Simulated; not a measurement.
# H2PdO2 (model structure): convergence and level of theory in optics, part 2 of 2

Settings are changed, step by step, from a base run on H2PdO2 (model structure). The structure is a model built here, which may or may not match a known phase.

DFT, PBE, plane-wave PAW, default files, scalar-relativistic, independent-particle optical response without local fields.

So far. Step 5 (Coarser mesh, 8×8×1): The strongest peak stays at 4.56 eV, in 44 % of the base run's time.

## Step 7: Biaxial strain, x -4.0 %, y -4.0 %

Deforming the cell changes overlaps and with them gaps and oscillator strengths.

input.yaml

```yaml
crystal:
  lattice:
    - [3.3850778149, -0.0558331461, 0.0]
    - [1.6237278946, 2.9707535875, 0.0]
    - [0.0, 0.0, 18.72]
  atoms:
    - { symbol: Pd, position: [0.331727042, 0.331727042, 0.5] }
    - { symbol: O, position: [0.659060995, 0.659060995, 0.452802436] }
    - { symbol: O, position: [0.004393089, 0.004393089, 0.547197564] }
    - { symbol: H, position: [0.6544841041, 0.6544841041, 0.4006731307] }
    - { symbol: H, position: [1.0089699799, 1.0089699799, 0.5993268693] }
kpoints:
  mp_grid: { grid: [12, 12, 1] }
scf:
  occupations: { method: fermi_dirac, width: 0.05 }
hamiltonian:
  xc: pbe
  pseudopotentials: { kind: paw }
output:
  optics:
    e_range: [0, 20]
    de: 0.05
    sigma: 0.1
    drude_damping: 0.1
    nscf_kmesh: { grid: [16, 16, 1] }
    bands: { spectra_wanted_up_to: 20 }
```

On the command line:

```bash
> dft run input.yaml --threads 4 --pin off --max-ram 8192MiB --backend cpu --events-out ev --progress --plain --runs-dir out
```

Numbers of over 12 decimals in the logs are rounded to 6 here.

The log of the run:

```text
[...]
Crystal: 5 atoms, lattice volume = 189.950 Å³
Basis set: ecut = 420 eV, 3719 PW (Γ)
Bands: 21, of which v1, the nominal top of the filled ones, is band 16 counted from 1 (15 counted from 0)
[...]
k-points: 43 of 144
[...]
SCF 1 converged in 10 iterations: F = -8136.783698 eV  dr2 = 8.30e-12
[...]
SCF converged after 10 iterations
Free energy (F): -8136.783698 eV
[...]
Fermi energy:    0.594621 eV
[...]
(head of the table of spectra)
# intraband_term = drude
# n_periodic_directions = 2
[...]
# eps1_interband_at_0_completed(xx yy zz) = 9.107780 12.216974 2.129382
# k_sum = mesh_cells
# eps2_relative_error = 0.0064
# drude_weight_relative_error = 0.0106
# eps1_interband_at_0_relative_error = 0.0079
# f_sum_interband_n_eff(xx yy zz) = 16.813448 16.620781 18.014775
# f_sum_interband_n_eff_momentum_only(xx yy zz) = 13.560471 13.315364 14.583366
# fermi_ev = 0.595885
# fermi_mp_grid = 16 16 1
# fermi_mp_shift = 0 0 0
# occupation_method = fermi_dirac
# smearing_width_ev = 5e-2
# drude_damping_ev = 1e-1
[...]
# drude_plasma_energy_ev(xx yy zz) = 1.612545 1.838842 0.000000
# f_sum_intraband_n_eff(xx yy zz) = 0.358218 0.465815 0.000000
# f_sum_n_eff(xx yy zz) = 17.171666 17.086595 18.014775 of n_electrons = 32.000000
```

It took 19 s on 4 threads of AMD EPYC 9B45 (Zen 5), shared host; peak memory 1.7 GiB; 74 s of CPU time.

Read-outs, printed or worked out from the files:

- strongest absorbance peak: 5.240 eV
- peak absorbance: 7.872 %
- bands summed: 93
- spectra valid up to: 28.05 eV
- program's estimate of the k-sum error in Im epsilon: 0.64 %
- electrons in the f-sum: 17.17

The atoms keep their fractional positions in the strained cell; they aren't relaxed.

The absorbance of the free sheet, E ∥ x has structure finer than the step of the table below, so its rows give means over 1 eV, whole bins alone (the curve runs from 0.3 to 20 eV). Peaks (eV: height): base run 0.4: 5.47, 0.8: 5.59, 4.5: 7.60, 4.9: 7.02, 12.3: 6.29, 14.5: 5.60, 15.8: 5.80; biaxial strain, x -4.0 %, y -4.0 % 0.8: 5.85, 5.2: 7.87, 5.6: 7.76, 13.0: 7.30, 13.4: 6.97, 15.4: 5.88, 16.7: 6.34.

The runs together, line E ∥ x. Absorbance of the free sheet, E ∥ x against photon energy; means over each step:

```tsv
photon energy (eV)	base run (%)	biaxial strain, x -4.0 %, y -4.0 % (%)
1	2.38	2.60
2	1.93	1.65
3	0.497	1.50
4	3.80	1.19
5	4.70	6.43
6	1.83	4.02
7	1.38	1.80
8	2.76	2.00
9	3.17	3.48
10	2.58	2.92
11	3.92	3.43
12	5.20	3.90
13	4.64	6.06
14	4.17	5.83
15	4.82	5.01
16	5.17	5.02
17	4.38	5.90
18	4.04	5.11
19	4.45	4.70
```

The strongest peak, at 4.56 eV before, now lies at 5.24 eV, at about the same cost.

## Step 8: Functional LDA

Another local or semilocal functional on the same cell shows how much of the result is the choice of functional.

This step: DFT, LDA, plane-wave PAW, default files, scalar-relativistic, independent-particle optical response without local fields.

input.yaml, the sections that differ from step 7:

```yaml
crystal:
  lattice:
    - [3.5261227239, -0.0581595272, 0.0]
    - [1.6913832236, 3.0945349869, 0.0]
    - [0.0, 0.0, 18.72]
  atoms:
    - { symbol: Pd, position: [0.331727042, 0.331727042, 0.5] }
    - { symbol: O, position: [0.659060995, 0.659060995, 0.452802436] }
    - { symbol: O, position: [0.004393089, 0.004393089, 0.547197564] }
    - { symbol: H, position: [0.6544841041, 0.6544841041, 0.4006731307] }
    - { symbol: H, position: [1.0089699799, 1.0089699799, 0.5993268693] }
kpoints:
  mp_grid: { grid: [11, 11, 1] }
hamiltonian:
  xc: lda
  pseudopotentials: { kind: paw }
# scf, output: as in step 7
```

The log of the run:

```text
[...]
Crystal: 5 atoms, lattice volume = 206.109 Å³
Basis set: ecut = 420 eV, 3983 PW (Γ)
Bands: 21, of which v1, the nominal top of the filled ones, is band 16 counted from 1 (15 counted from 0)
[...]
k-points: 36 of 121
[...]
SCF 1 converged in 10 iterations: F = -7983.394329 eV  dr2 = 4.29e-12
[...]
SCF converged after 10 iterations
Free energy (F): -7983.394329 eV
[...]
Fermi energy:    -0.377254 eV
[...]
(head of the table of spectra)
# intraband_term = drude
# n_periodic_directions = 2
[...]
# eps1_interband_at_0_completed(xx yy zz) = 8.750378 10.996450 1.924319
# k_sum = mesh_cells
# eps2_relative_error = 0.0060
# drude_weight_relative_error = 0.0105
# eps1_interband_at_0_relative_error = 0.0086
# f_sum_interband_n_eff(xx yy zz) = 16.354215 16.171333 17.617587
# f_sum_interband_n_eff_momentum_only(xx yy zz) = 13.367641 13.139717 14.429907
# fermi_ev = -0.378660
# fermi_mp_grid = 16 16 1
# fermi_mp_shift = 0 0 0
# occupation_method = fermi_dirac
# smearing_width_ev = 5e-2
# drude_damping_ev = 1e-1
[...]
# drude_plasma_energy_ev(xx yy zz) = 1.640699 1.817692 0.000000
# f_sum_intraband_n_eff(xx yy zz) = 0.402383 0.493881 0.000000
# f_sum_n_eff(xx yy zz) = 16.756598 16.665214 17.617587 of n_electrons = 32.000000
```

Run time: 20 s. Hardware: 4 threads; peak memory 1.7 GiB.

Numbers from this step:

| Quantity | Value |
| --- | --- |
| strongest absorbance peak | 4.557 eV |
| peak absorbance | 7.743 % |
| bands summed | 94 |
| spectra valid up to | 27.97 eV |
| program's estimate of the k-sum error in Im epsilon | 0.6 % |
| electrons in the f-sum | 16.76 |

The absorbance of the free sheet, E ∥ x has structure finer than the step of the table below, so its rows give means over 0.5 eV, whole bins alone (the curve runs from 0.3 to 20 eV). Peaks (eV: height): base run 0.40: 5.47, 0.80: 5.59, 4.55: 7.60, 4.90: 7.02, 12.35: 6.29, 14.50: 5.60, 15.85: 5.80; functional LDA 0.40: 5.51, 0.80: 5.70, 4.55: 7.74, 4.90: 7.31, 12.20: 6.39, 14.55: 6.33, 15.85: 5.87.

The runs together, line E ∥ x. The absorbance of the free sheet, E ∥ x by photon energy; means over each step:

```tsv
photon energy (eV)	base run (%)	functional LDA (%)
1.0	2.84	2.71
1.5	0.346	0.421
2.0	2.61	2.87
2.5	1.43	1.28
3.0	0.378	0.387
3.5	0.611	0.667
4.0	3.96	4.02
4.5	6.84	6.89
5.0	4.74	5.09
5.5	2.06	2.31
6.0	1.83	1.92
6.5	1.52	1.78
7.0	1.18	1.29
7.5	2.17	2.38
8.0	2.95	3.23
8.5	2.65	2.93
9.0	3.22	3.29
9.5	3.44	3.42
10.0	2.34	2.60
10.5	2.95	3.10
11.0	3.90	4.07
11.5	4.26	4.69
12.0	5.25	5.66
12.5	5.90	5.67
13.0	4.21	4.01
13.5	4.20	4.38
14.0	3.95	4.26
14.5	5.06	5.38
15.0	4.54	4.99
15.5	4.97	5.09
16.0	5.36	5.21
16.5	4.76	4.51
17.0	4.43	4.07
17.5	3.87	3.93
18.0	4.06	4.24
18.5	4.40	4.43
19.0	4.45	4.71
19.5	4.60	4.74
```

The strongest peak stays at 4.56 eV, at about the same cost.

## Step 9: Outcome

- strongest absorbance peak: 4.56 eV
- peak absorbance: 7.60 %

In words: In the base run the highest peak of the absorbance, the carriers’ rise at the lowest energies apart, is 7.6 % of normally incident light, at 4.56 eV (E ∥ x, up to 20 eV). The carriers' damping of 0.1 eV is typed, not computed; it shapes the response at the lowest energies. The run has no spin polarisation; magnetic order or correlation, untested here, could change the spectrum. In the base run the cell is 18.7 Å high, and the in-plane polarisability is (ε − 1) times that height over 4π; a run in another cell uses its own height. The Fermi-Dirac width of 0.05 eV acts as an electron temperature of 580 K in the carriers' term.

[Logs are printed without paths, hosts, clocks, repeated set-up lines and the standing remarks that a program may print on its own settings, such as how far it seeks lower states.]

[Hosts, paths, dates, database ids (printed as entryN), source tags and the programs' standing remarks are cut or masked in the printed files.]
